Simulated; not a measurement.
**Charge state 0 of Bi_F in KF (Fm-3m)**

One charge state (0) of a substitutional impurity in KF (Fm-3m), run in a cell of 54 host atoms with 1 F taken out and 1 Bi put in.

Method: plane-wave PAW DFT, PBEsol; relaxation and single points of a defect supercell.

### 1. Starting point

The cell holds 54 atoms: 27 K, 26 F and 1 Bi. Cell: a = 11.262 Å, b = 11.262 Å, c = 11.262 Å, α = 60.0°, β = 60.0°, γ = 60.0°. It derives from KF (space group Fm-3m). Nearest the centre at fractional (0.500, 0.500, 0.500): Bi28 at 0.00 Å, K29 at 2.65 Å, K35 at 2.65 Å, K51 at 2.65 Å, K47 at 2.65 Å, K45 at 2.65 Å, K33 at 2.65 Å, F12 at 3.75 Å.

Known beforehand: the electronic dielectric constant, 2.02, and the static one, 6.21, from a response run on this crystal (DFPT, PBEsol) at that run's own cell.

The cell's shortest repeat is 11.3 Å.

The total moment is held at 2 μB.

### 2. Geometry, PBEsol

Each atom starts 0.05 Å or so off its site in a random direction: a symmetric start keeps its symmetry, and would miss off-centre moves and Jahn–Teller distortions. Forces are taken at one point at (¼, ¼, ¼). The moment is locked at 2 μB to get this spin state; other moments, where tried, are runs of their own.

Input file q0_M2.relax/input.yaml:

```yaml
crystal:
  lattice:
    - [0.0, 7.9632402, 7.9632402]
    - [7.9632402, 0.0, 7.9632402]
    - [7.9632402, 7.9632402, 0.0]
  atoms:
    - { symbol: K, position: [0.0, 0.0, 0.0] }
    - { symbol: F, position: [0.16666667, 0.16666667, 0.16666667] }
    - { symbol: K, position: [0.0, 0.0, 0.33333333] }
    - { symbol: F, position: [0.16666667, 0.16666667, 0.5] }
    - { symbol: K, position: [0.0, 0.0, 0.66666667] }
    - { symbol: F, position: [0.16666667, 0.16666667, 0.83333333] }
    - { symbol: K, position: [0.0, 0.33333333, 0.0] }
    - { symbol: F, position: [0.16666667, 0.5, 0.16666667] }
    - { symbol: K, position: [0.0, 0.33333333, 0.33333333] }
    - { symbol: F, position: [0.16666667, 0.5, 0.5] }
    - { symbol: K, position: [0.0, 0.33333333, 0.66666667] }
    - { symbol: F, position: [0.16666667, 0.5, 0.83333333] }
    - { symbol: K, position: [0.0, 0.66666667, 0.0] }
    - { symbol: F, position: [0.16666667, 0.83333333, 0.16666667] }
    - { symbol: K, position: [0.0, 0.66666667, 0.33333333] }
    - { symbol: F, position: [0.16666667, 0.83333333, 0.5] }
    - { symbol: K, position: [0.0, 0.66666667, 0.66666667] }
    - { symbol: F, position: [0.16666667, 0.83333333, 0.83333333] }
    - { symbol: K, position: [0.33333333, 0.0, 0.0] }
    - { symbol: F, position: [0.5, 0.16666667, 0.16666667] }
    - { symbol: K, position: [0.33333333, 0.0, 0.33333333] }
    - { symbol: F, position: [0.5, 0.16666667, 0.5] }
    - { symbol: K, position: [0.33333333, 0.0, 0.66666667] }
    - { symbol: F, position: [0.5, 0.16666667, 0.83333333] }
    - { symbol: K, position: [0.33333333, 0.33333333, 0.0] }
    - { symbol: F, position: [0.5, 0.5, 0.16666667] }
    - { symbol: K, position: [0.33333333, 0.33333333, 0.33333333] }
    - { symbol: Bi, position: [0.5, 0.5, 0.5] }
    - { symbol: K, position: [0.33333333, 0.33333333, 0.66666667] }
    - { symbol: F, position: [0.5, 0.5, 0.83333333] }
    - { symbol: K, position: [0.33333333, 0.66666667, 0.0] }
    - { symbol: F, position: [0.5, 0.83333333, 0.16666667] }
    - { symbol: K, position: [0.33333333, 0.66666667, 0.33333333] }
    - { symbol: F, position: [0.5, 0.83333333, 0.5] }
    - { symbol: K, position: [0.33333333, 0.66666667, 0.66666667] }
    - { symbol: F, position: [0.5, 0.83333333, 0.83333333] }
    - { symbol: K, position: [0.66666667, 0.0, 0.0] }
    - { symbol: F, position: [0.83333333, 0.16666667, 0.16666667] }
    - { symbol: K, position: [0.66666667, 0.0, 0.33333333] }
    - { symbol: F, position: [0.83333333, 0.16666667, 0.5] }
    - { symbol: K, position: [0.66666667, 0.0, 0.66666667] }
    - { symbol: F, position: [0.83333333, 0.16666667, 0.83333333] }
    - { symbol: K, position: [0.66666667, 0.33333333, 0.0] }
    - { symbol: F, position: [0.83333333, 0.5, 0.16666667] }
    - { symbol: K, position: [0.66666667, 0.33333333, 0.33333333] }
    - { symbol: F, position: [0.83333333, 0.5, 0.5] }
    - { symbol: K, position: [0.66666667, 0.33333333, 0.66666667] }
    - { symbol: F, position: [0.83333333, 0.5, 0.83333333] }
    - { symbol: K, position: [0.66666667, 0.66666667, 0.0] }
    - { symbol: F, position: [0.83333333, 0.83333333, 0.16666667] }
    - { symbol: K, position: [0.66666667, 0.66666667, 0.33333333] }
    - { symbol: F, position: [0.83333333, 0.83333333, 0.5] }
    - { symbol: K, position: [0.66666667, 0.66666667, 0.66666667] }
    - { symbol: F, position: [0.83333333, 0.83333333, 0.83333333] }
  host:
    repeats: [3, 3, 3]
    atoms:
      - { symbol: K, position: [0.0, 0.0, 0.0] }
      - { symbol: F, position: [0.5, 0.5, 0.5] }
basis:
  ecutwfc: 420
  xc_grid: 2
hamiltonian:
  xc: pbesol
  pseudopotentials: { kind: paw, paw: { folder: soft_1 }, xc_functional: pbe }
kpoints:
  mp_grid: { grid: [1, 1, 1], shift: [0.25, 0.25, 0.25] }
magnetization:
  spin_polarized: true
  initial_magnetization: 2
  spin_locking: { lock_magnetization: hard }
scf:
  occupations: { method: fixed }
  max_iter: 100
output:
  forces: true
  charged_corrections:
    epsilon: 2.02
    static_epsilon: 6.21
    defect_position: [0.5, 0.5, 0.5]
relax:
  f_tol: 0.02
  max_steps: 80
  random_displacement: { amplitude: 0.05, seed: 1372 }
checkpoint:
  write: "../q0_M2.relax.run"
  compress: false
  write_wavefunctions: true
  write_every: 100000
```

Command:

```console
dft run input.yaml --threads 4 --pin off --max-ram 7536MiB --backend cpu --events-out ev --progress --plain --runs-dir out
```

Numbers of over 12 decimals in the logs are rounded to 6 here.

The program printed:

```text
[... repeated set-up lines and file paths are left out, and long positions are rounded to six places ...]
Engine: dft, x86_64-unknown-linux-gnu
Pseudopotentials: kind: paw
Pseudopotential: K, paw, valence charge 9, recommended cutoff 420 eV (normal), soft_1/K.paw
Pseudopotential: F, paw, valence charge 7, recommended cutoff 420 eV (normal), soft_1/F.paw
Pseudopotential: Bi, paw, valence charge 15, recommended cutoff 420 eV (normal), soft_1/Bi.paw
Functional definition: PBEsol
  exchange = pbesol_x
  correlation = pbesol_c
Crystal: 54 atoms, lattice volume = 1009.949 Å³
Basis set: ecut = 420 eV, 19795 PW (Γ), exchange–correlation on 160×160×160 points (8 copies of the dense FFT grid, shifted against one another)
Bands: 275, of which v1, the nominal top of the filled ones, is band 220 counted from 1 (219 counted from 0)
Symmetry: 1 space group operations
k-points: 1
Non-local potential: K, projectors of the file, l = 0: 3, l = 1: 2, l = 2: 2
Non-local potential: F, projectors of the file, l = 0: 2, l = 1: 2, l = 2: 1
Non-local potential: Bi, projectors of the file, l = 0: 2, l = 1: 2, l = 2: 2, l = 3: 1
PAW form: soft (Blöchl's): semilocal exchange-correlation on the pseudo side does not see the compensation charge
PAW frozen core: K, regenerated for the run's functional, and the local potential with it (the file was generated under x = pbe(κ = 0.804, μ = 0.219515), c = pbe(β = 0.066725))
PAW frozen core: F, regenerated for the run's functional, and the local potential with it (the file was generated under x = pbe(κ = 0.804, μ = 0.219515), c = pbe(β = 0.066725))
PAW frozen core: Bi, regenerated for the run's functional, and the local potential with it (the file was generated under x = pbe(κ = 0.804, μ = 0.219515), c = pbe(β = 0.066725))
PAW one-centre angular grid: K, 110 points (default); XC on 64 Gauss nodes
PAW one-centre angular grid: F, 110 points (default); XC on 64 Gauss nodes
PAW one-centre angular grid: Bi, 590 points (default); XC on 64 Gauss nodes
Initial density: superposition of atomic densities (chi_scale 0.1, normalization cell, long waves kept (reshape's long-wave potential 0.50 eV rms))
Starting moments: Σ|m| = 2 μB on 54 of 54 sites
Initial wavefunctions: pseudopotential atomic-orbital guess
Functional: x = pbesol(κ = 0.804, μ = 0.123457), c = pbesol(β = 0.046)
SCF iter   1: F=—  HF=-74161.769944 eV  |F-HF|=—  |Δ(HF+E_count)|=         —  Δρ=1.19e-1 (↑1.14e-1 ↓1.19e-1)  dr2=5.52e2  dr2_m=5.14e-1  M=2.000 μB ∫|m|=2.128 μB  β_m=0.30  ethr=3.10e-3  ⟨swp⟩=7.0  Hψ=1840  notcnv=0  defer=100
preconditioner: auto → Resta (q_TF=auto, 2.375 Å⁻¹)  ε∞=3.4  [insulator: Δε(μ)=0.056 eV  Ē_g=14.740 eV  n_scr=258 (ndim 8)  ℏωp=22.7 eV  f_vac=0.000  ε∞_Penn≈3.4]
spin=Collinear: Resta preconditioning applied to the charge; magnetization (m = ρ↑ − ρ↓) channel mixes plain (no charge-response kernel on spin).
SCF iter   2: F=—  HF=-74054.800391 eV  |F-HF|=—  |Δ(HF+E_count)|=    1.07e2  Δρ=2.15e-2 (↑2.02e-2 ↓2.15e-2)  dr2=2.35e1  dr2_m=2.94e-1  M=2.000 μB ∫|m|=2.164 μB  β_m=0.31  ethr=3.10e-3  ⟨swp⟩=4.0  Hψ=1214  notcnv=0  defer=104
SCF iter   3: F=—  HF=-74050.557137 eV  |F-HF|=—  |Δ(HF+E_count)|=    4.24e0  Δρ=1.42e-2 (↑1.31e-2 ↓1.42e-2)  dr2=9.32e0  dr2_m=1.64e-1  M=2.000 μB ∫|m|=2.140 μB  β_m=0.56  ethr=3.10e-3  ⟨swp⟩=3.0  Hψ=1039  notcnv=0  defer=103
SCF iter   4: F=—  HF=-74048.767194 eV  |F-HF|=—  |Δ(HF+E_count)|=    1.79e0  Δρ=6.64e-3 (↑5.29e-3 ↓6.64e-3)  dr2=1.14e0  dr2_m=2.45e-2  M=2.000 μB ∫|m|=2.073 μB  β_m=0.53  ethr=2.12e-3  ⟨swp⟩=2.5  Hψ=1039  notcnv=0  defer=105
SCF iter   5: F=—  HF=-74048.764290 eV  |F-HF|=—  |Δ(HF+E_count)|=   2.90e-3  Δρ=2.64e-3 (↑2.22e-3 ↓2.64e-3)  dr2=1.83e-1  dr2_m=5.05e-3  M=2.000 μB ∫|m|=2.055 μB  β_m=0.75  ethr=2.59e-4  ⟨swp⟩=2.0  Hψ=930  notcnv=0  defer=106
SCF iter   6: F=—  HF=-74048.890900 eV  |F-HF|=—  |Δ(HF+E_count)|=   1.27e-1  Δρ=8.93e-4 (↑8.81e-4 ↓8.93e-4)  dr2=2.24e-2  dr2_m=1.51e-4  M=2.000 μB ∫|m|=2.042 μB  β_m=0.71  ethr=4.15e-5  ⟨swp⟩=3.0  Hψ=844  notcnv=0  defer=106
SCF iter   7: F=—  HF=-74048.902924 eV  |F-HF|=—  |Δ(HF+E_count)|=   1.20e-2  Δρ=3.26e-4 (↑2.71e-4 ↓3.26e-4)  dr2=3.32e-3  dr2_m=9.14e-5  M=2.000 μB ∫|m|=2.041 μB  β_m=0.79  ethr=5.09e-6  ⟨swp⟩=2.0  Hψ=891  notcnv=0  defer=106
SCF iter   8: F=—  HF=-74048.908594 eV  |F-HF|=—  |Δ(HF+E_count)|=   5.67e-3  Δρ=3.19e-4 (↑1.93e-4 ↓3.19e-4)  dr2=2.22e-3  dr2_m=1.54e-4  M=2.000 μB ∫|m|=2.041 μB  β_m=0.69  ethr=7.54e-7  ⟨swp⟩=2.5  Hψ=886  notcnv=0  defer=106
SCF iter   9: F=—  HF=-74048.909031 eV  |F-HF|=—  |Δ(HF+E_count)|=   4.37e-4  Δρ=1.97e-4 (↑5.54e-5 ↓1.97e-4)  dr2=7.35e-4  dr2_m=8.60e-5  M=2.000 μB ∫|m|=2.041 μB  β_m=0.84  ethr=5.05e-7  ⟨swp⟩=2.5  Hψ=832  notcnv=0  defer=106
SCF iter  10: F=—  HF=-74048.909177 eV  |F-HF|=—  |Δ(HF+E_count)|=   1.46e-4  Δρ=1.11e-4 (↑2.78e-5 ↓1.11e-4)  dr2=2.26e-4  dr2_m=2.89e-5  M=2.000 μB ∫|m|=2.042 μB  β_m=0.92  ethr=1.67e-7  ⟨swp⟩=2.5  Hψ=1020  notcnv=0  defer=106
SCF iter  11: F=—  HF=-74048.909217 eV  |F-HF|=—  |Δ(HF+E_count)|=   4.00e-5  Δρ=9.37e-5 (↑3.79e-5 ↓9.37e-5)  dr2=1.64e-4  dr2_m=1.82e-5  M=2.000 μB ∫|m|=2.042 μB  β_m=0.90  ethr=5.14e-8  ⟨swp⟩=2.5  Hψ=944  notcnv=0  defer=106
SCF iter  12: F=—  HF=-74048.909234 eV  |F-HF|=—  |Δ(HF+E_count)|=   1.75e-5  Δρ=6.91e-5 (↑8.87e-6 ↓6.91e-5)  dr2=8.47e-5  dr2_m=1.17e-5  M=2.000 μB ∫|m|=2.043 μB  β_m=0.74  ethr=3.72e-8  ⟨swp⟩=2.5  Hψ=1052  notcnv=0  defer=106
SCF iter  13: F=-74048.909284 eV  HF=-74048.909290 eV  |F-HF|=5.78e-6  |Δ(HF+E_count)|=   5.57e-5  Δρ=4.51e-5 (↑1.98e-5 ↓4.51e-5)  dr2=3.87e-5  dr2_m=4.91e-6  M=2.000 μB ∫|m|=2.044 μB  β_m=0.97  ethr=1.93e-8  ⟨swp⟩=3.5  Hψ=1278  notcnv=0  defer=106
SCF iter  14: F=-74048.909309 eV  HF=-74048.909319 eV  |F-HF|=9.37e-6  |Δ(HF+E_count)|=   2.86e-5  Δρ=4.42e-5 (↑9.56e-6 ↓4.42e-5)  dr2=3.64e-5  dr2_m=4.56e-6  M=2.000 μB ∫|m|=2.044 μB  β_m=0.99  ethr=8.79e-9  ⟨swp⟩=3.5  Hψ=1324  notcnv=0  defer=106
SCF iter  15: F=-74048.909328 eV  HF=-74048.909331 eV  |F-HF|=2.80e-6  |Δ(HF+E_count)|=   1.21e-5  Δρ=1.78e-5 (↑1.30e-5 ↓1.78e-5)  dr2=6.70e-6  dr2_m=3.45e-7  M=2.000 μB ∫|m|=2.044 μB  β_m=0.96  ethr=2.27e-9  ⟨swp⟩=2.0  Hψ=2108  notcnv=0
SCF iter  16: F=-74048.909332 eV  HF=-74048.909334 eV  |F-HF|=1.47e-6  |Δ(HF+E_count)|=   2.74e-6  Δρ=1.04e-5 (↑8.72e-6 ↓1.04e-5)  dr2=2.36e-6  dr2_m=8.34e-8  M=2.000 μB ∫|m|=2.045 μB  β_m=0.83  ethr=1.52e-9  ⟨swp⟩=5.0  Hψ=1821  notcnv=0
SCF iter  17: F=-74048.909333 eV  HF=-74048.909334 eV  |F-HF|=8.32e-8  |Δ(HF+E_count)|=   1.21e-8  Δρ=4.80e-6 (↑2.36e-6 ↓4.80e-6)  dr2=4.69e-7  dr2_m=4.26e-8  M=2.000 μB ∫|m|=2.045 μB  ethr=5.36e-10  ⟨swp⟩=4.5  Hψ=1687  notcnv=0
[...]
relax step   2: F+E_penalty+E_count = -74051.70904652 eV  Δ(F+E_penalty+E_count) = -2.800e0 eV  max|allowed force component| = 1.873e0 eV/Å  Δτ_max = 0.1950 Å  (10 SCF iters, dr2 threshold 1.00e-4 eV, accepted)
relax step   3: F+E_penalty+E_count = -74053.07495753 eV  Δ(F+E_penalty+E_count) = -1.366e0 eV  max|allowed force component| = 4.341e-1 eV/Å  Δτ_max = 0.1905 Å  (7 SCF iters, dr2 threshold 1.00e-4 eV, accepted)
relax step   4: F+E_penalty+E_count = -74053.24717405 eV  Δ(F+E_penalty+E_count) = -1.722e-1 eV  max|allowed force component| = 1.321e-1 eV/Å  Δτ_max = 0.0728 Å  (9 SCF iters, dr2 threshold 1.18e-5 eV, accepted)
relax step   5: F+E_penalty+E_count = -74053.25734688 eV  Δ(F+E_penalty+E_count) = -1.017e-2 eV  max|allowed force component| = 2.921e-2 eV/Å  Δτ_max = 0.0247 Å  (9 SCF iters, dr2 threshold 1.09e-6 eV, accepted)
relax step   6: F+E_penalty+E_count = -74053.24309316 eV  Δ(F+E_penalty+E_count) = +1.425e-2 eV  max|allowed force component| = 6.346e-2 eV/Å  Δτ_max = 0.0693 Å  (11 SCF iters, rejected (line search))
relax step   7: F+E_penalty+E_count = -74053.26124357 eV  Δ(F+E_penalty+E_count) = -3.897e-3 eV  max|allowed force component| = 2.206e-2 eV/Å  Δτ_max = 0.0219 Å  (10 SCF iters, accepted)
SCF iter   1: F=—  HF=-74053.263430 eV  |F-HF|=—  |Δ(HF+E_count)|=         —  Δρ=5.78e-4 (↑5.14e-4 ↓5.78e-4)  dr2=1.03e-2  dr2_m=2.31e-4  M=2.000 μB ∫|m|=2.056 μB  β_m=0.30  ethr=3.00e-5  ⟨swp⟩=5.0  Hψ=932  notcnv=0  defer=106
SCF iter   2: F=—  HF=-74053.261504 eV  |F-HF|=—  |Δ(HF+E_count)|=   1.93e-3  Δρ=3.94e-4 (↑3.29e-4 ↓3.94e-4)  dr2=4.61e-3  dr2_m=1.47e-4  M=2.000 μB ∫|m|=2.056 μB  β_m=0.59  ethr=2.35e-6  ⟨swp⟩=2.0  Hψ=673  notcnv=0  defer=106
SCF iter   3: F=—  HF=-74053.260339 eV  |F-HF|=—  |Δ(HF+E_count)|=   1.17e-3  Δρ=1.08e-4 (↑5.01e-5 ↓1.08e-4)  dr2=2.32e-4  dr2_m=2.73e-5  M=2.000 μB ∫|m|=2.056 μB  β_m=0.77  ethr=1.05e-6  ⟨swp⟩=2.5  Hψ=803  notcnv=0  defer=106
SCF iter   4: F=—  HF=-74053.260443 eV  |F-HF|=—  |Δ(HF+E_count)|=   1.04e-4  Δρ=8.15e-5 (↑5.76e-5 ↓8.15e-5)  dr2=1.44e-4  dr2_m=9.92e-6  M=2.000 μB ∫|m|=2.056 μB  β_m=0.77  ethr=5.27e-8  ⟨swp⟩=2.5  Hψ=921  notcnv=0  defer=102
SCF iter   5: F=—  HF=-74053.260451 eV  |F-HF|=—  |Δ(HF+E_count)|=   8.67e-6  Δρ=4.12e-5 (↑2.10e-5 ↓4.12e-5)  dr2=3.52e-5  dr2_m=3.30e-6  M=2.000 μB ∫|m|=2.056 μB  β_m=0.88  ethr=3.27e-8  ⟨swp⟩=2.5  Hψ=921  notcnv=0  defer=100
SCF iter   6: F=—  HF=-74053.261917 eV  |F-HF|=—  |Δ(HF+E_count)|=   1.47e-3  Δρ=1.07e-5 (↑6.90e-6 ↓1.07e-5)  dr2=2.76e-6  dr2_m=1.50e-7  M=2.000 μB ∫|m|=2.056 μB  β_m=0.89  ethr=8.00e-9  ⟨swp⟩=3.0  Hψ=1138  notcnv=0  defer=99
SCF iter   7: F=—  HF=-74053.261917 eV  |F-HF|=—  |Δ(HF+E_count)|=   3.58e-7  Δρ=5.27e-6 (↑5.16e-6 ↓5.27e-6)  dr2=6.98e-7  dr2_m=2.55e-9  M=2.000 μB ∫|m|=2.056 μB  β_m=0.75  ethr=6.27e-10  ⟨swp⟩=2.5  Hψ=1014  notcnv=0  defer=100
iter 8 did not close the SCF: its close was put off for a magnetic moment that had not settled (scf_convergence_deferred on its scf_iter line)
SCF iter   8: F=-74053.261917 eV  HF=-74053.261917 eV  |F-HF|=7.42e-10  |Δ(HF+E_count)|=   1.45e-7  Δρ=1.31e-6 (↑9.21e-7 ↓1.31e-6)  dr2=5.88e-8  dr2_m=2.62e-9  M=2.000 μB ∫|m|=2.056 μB  β_m=0.80  ethr=2.27e-11  ⟨swp⟩=2.0  Hψ=1554  notcnv=0
SCF iter   9: F=-74053.261917 eV  HF=-74053.261917 eV  |F-HF|=1.67e-9  |Δ(HF+E_count)|=   1.92e-8  Δρ=3.07e-7 (↑2.60e-7 ↓3.07e-7)  dr2=4.19e-9  dr2_m=5.65e-11  M=2.000 μB ∫|m|=2.056 μB  ethr=1.34e-11  ⟨swp⟩=1.5  Hψ=1715  notcnv=0
SCF 8 converged in 9 iterations: F = -74053.261917 eV  dr2 = 4.19e-9
relax step   8: F+E_penalty+E_count = -74053.26191720 eV  Δ(F+E_penalty+E_count) = -6.736e-4 eV  max|allowed force component| = 9.548e-3 eV/Å  Δτ_max = 0.0158 Å  (9 SCF iters, accepted)
NSCF: frozen V_eff on 1 k-points
the band table was solved once a step of the walk had ended and its energy, with any forces and stress, was formed, with the checks that follow a solve (2363 applications of the Hamiltonian). They found nothing against the state; [...]
SCF converged after 9 iterations
Stability checked in part: among states of this total moment the steps that led to this state did not find it unstable. No probe was made; neither looks for a lower state of another moment (fixed_total_moment; see scf.lower_state_search)
Magnetization: 2.0000 μB (221.0000 up, 219.0000 down)
Absolute magnetization: 2.0683 μB (∫|ρ↑−ρ↓|, with the PAW one-centre terms)
Spin contamination: 0.0045 ħ² per cell (⟨S²⟩ above its minimum at these occupations)
Per-site moments (μB) at R_I (Å): [(0.000187298, 1.034873), (-1.0368844282375926e-6, 1.090044), (6.693866697869098e-5, 1.083826), [... 51 left out ...]
Free energy (F): -74053.261917 eV
Harris-Foulkes:  -74053.261917 eV  (|F-HF|=1.67e-9)
Internal energy: -74053.261917 eV  (E = F + TS)
E sigma→0 (E₀):  -74053.261917 eV
Fermi energy:    5.822474 (↑ 5.399167, ↓ 5.822474) eV
--- Per-component energies (eV) ---
  E_band       = -3301.204756
  E_kinetic    = 12309.942845
  E_local      = -30303.731362  (includes V_loc(G=0)·N_el)
  E_nonlocal   = 3049.118749
  E_hartree    = 10892.271268
  E_xc         = -5769.168605
  E_vxc        = -7155.752637  (∫ρ·V_xc dr)
  E_paw        = -36230.524374  (= ΣΔE_a)
  E_vpaw       = -2985.342912  (= ΣTr[D̂ρ^β])
  E_aug_tail   = 0.018256  (compensation charges beyond the density's cutoff)
  E_ewald      = -28005.294900
  E_core_change = 4.106206  (= ΣΔE_core)
  E_smearing   = -0.000000  (= −TS)
  E_closure    = -0.000000  (closes the sum)
  Σ components = -74053.261917   (vs F -74053.261917, Δ=0.00e0)
--- Forces (eV/Å), atoms counted from 1 ---
  atom   1  K     -0.00083497    -0.00107854     0.00014772
  atom   2  F      0.00131399     0.00127442    -0.00166761
  [... 9 atoms left out ...]
  atom  12  F     -0.00001799    -0.00268802    -0.00368994
  [... 15 atoms left out ...]
  atom  28  Bi     0.00124311    -0.00129292     0.00088156
  atom  29  K      0.00424252     0.00312110     0.00175589
  atom  30  F     -0.00073959    -0.00259263     0.00282708
  [... 1 atom left out ...]
  atom  32  F      0.00143677     0.00169317     0.00355590
  atom  33  K      0.00066819    -0.00418430     0.00353490
  [... 1 atom left out ...]
  atom  35  K      0.00311970     0.00005968    -0.00299722
  [... 9 atoms left out ...]
  atom  45  K     -0.00210115    -0.00010630     0.00301819
  [... 1 atom left out ...]
  atom  47  K      0.00099551     0.00650962    -0.00318816
  [... 3 atoms left out ...]
  atom  51  K     -0.00348285    -0.00454007    -0.00279342
  [... 3 atoms left out ...]
  max |Σ_I F_I| component: 9.48e-6 eV/Å
--- Band table (eV) ---
  k-point 0 ↑: bands = ["-24.1114", "-24.0826", "-24.0675", "-24.0673", [... 267 left out ...] "12.4796", "12.5484", "12.5512", "12.5845"]
  k-point 0 ↓: bands = ["-24.1022", "-24.0718", "-24.0539", "-24.0535", [... 267 left out ...] "12.5013", "12.5952", "12.5954", "12.6382"]
--- Relaxed structure (8 steps of the walk, 7 accepted, 0 SCFs on fresh bases) ---
  F+E_penalty+E_count = -74053.26191720 eV   max|allowed force component| = 9.548e-3 eV/Å
  atoms:
    - { symbol: K, position: [-3.915065843683441e-5, -0.000231, -0.000210] }
    - { symbol: F, position: [0.166333, 0.166314, 0.166027] }
    [... 9 atoms left out ...]
    - { symbol: F, position: [0.164206, 0.499912, 0.835553] }
    [... 15 atoms left out ...]
    - { symbol: Bi, position: [0.500013, 0.499705, 0.499773] }
    - { symbol: K, position: [0.308106, 0.307890, 0.687678] }
    - { symbol: F, position: [0.499417, 0.499202, 0.843404] }
    [... 1 atom left out ...]
    - { symbol: F, position: [0.499699, 0.835586, 0.163937] }
    - { symbol: K, position: [0.307860, 0.687775, 0.308109] }
    [... 1 atom left out ...]
    - { symbol: K, position: [0.311854, 0.691825, 0.691485] }
    [... 9 atoms left out ...]
    - { symbol: K, position: [0.687927, 0.307801, 0.307919] }
    [... 1 atom left out ...]
    - { symbol: K, position: [0.692033, 0.311761, 0.691468] }
    [... 3 atoms left out ...]
    - { symbol: K, position: [0.691715, 0.691755, 0.311811] }
    [... 3 atoms left out ...]
```

Wall time 2.9 min (4 threads of Intel Xeon Platinum 8488C (Sapphire Rapids), shared host); peak memory 3.2 GiB; 11 min of CPU time.

Step by step:

| step | energy less that of the first step (eV) | largest force component (eV/Å) |
| --- | --- | --- |
| 1 | 0.0000 | 4.5965 |
| 2 | -2.7997 | 1.8732 |
| 3 | -4.1656 | 0.4341 |
| 4 | -4.3378 | 0.1321 |
| 5 | -4.3480 | 0.0292 |
| 6 | -4.3338 | 0.0635 |
| 7 | -4.3519 | 0.0221 |
| 8 | -4.3526 | 0.0095 |

Relaxation step 6 was tried and not accepted.

The atoms that moved most (Å, from the sites as typed, ahead of the random displacement, the mean shift of all atoms taken out):

| atom | dx | dy | dz | length |
| --- | --- | --- | --- | --- |
| K47 | 0.029 | 0.402 | 0.033 | 0.405 |
| K45 | -0.402 | -0.030 | -0.032 | 0.405 |
| K51 | 0.032 | 0.031 | 0.402 | 0.404 |
| K35 | 0.401 | 0.029 | 0.032 | 0.404 |
| K29 | -0.032 | -0.031 | -0.401 | 0.404 |
| K33 | -0.029 | -0.401 | -0.032 | 0.403 |
| F42 | -0.011 | 0.146 | -0.011 | 0.147 |
| F38 | -0.145 | 0.011 | 0.011 | 0.146 |

The largest force component ends at 0.0095 eV/Å, within the tolerance of 0.02 eV/Å. The energy fell by 4.35 eV, counted from the randomly displaced start.

Neighbours of Bi28 at the end:

| atom | distance (Å) |
| --- | --- |
| K47 | 3.056 |
| K29 | 3.056 |
| K51 | 3.056 |
| K45 | 3.056 |
| K33 | 3.057 |
| K35 | 3.057 |
| F44 | 3.781 |
| F24 | 3.781 |
| F12 | 3.782 |
| F32 | 3.782 |
| F40 | 3.782 |
| F16 | 3.786 |

[end of part 1 of 2]

[Logs are printed without paths, hosts, clocks, repeated set-up lines and the standing remarks that a program may print on its own settings, such as how far it seeks lower states.]

[Hosts, paths, dates, database ids (printed as entryN), source tags and the programs' standing remarks are cut or masked in the printed files.]

[A defect's name tells the site on which it was built; relaxed atoms can leave that site.]

[For some hosts the program warned that the k-mesh of the response run may be too coarse for force constants and the static dielectric constant; such warnings are not shown here.]
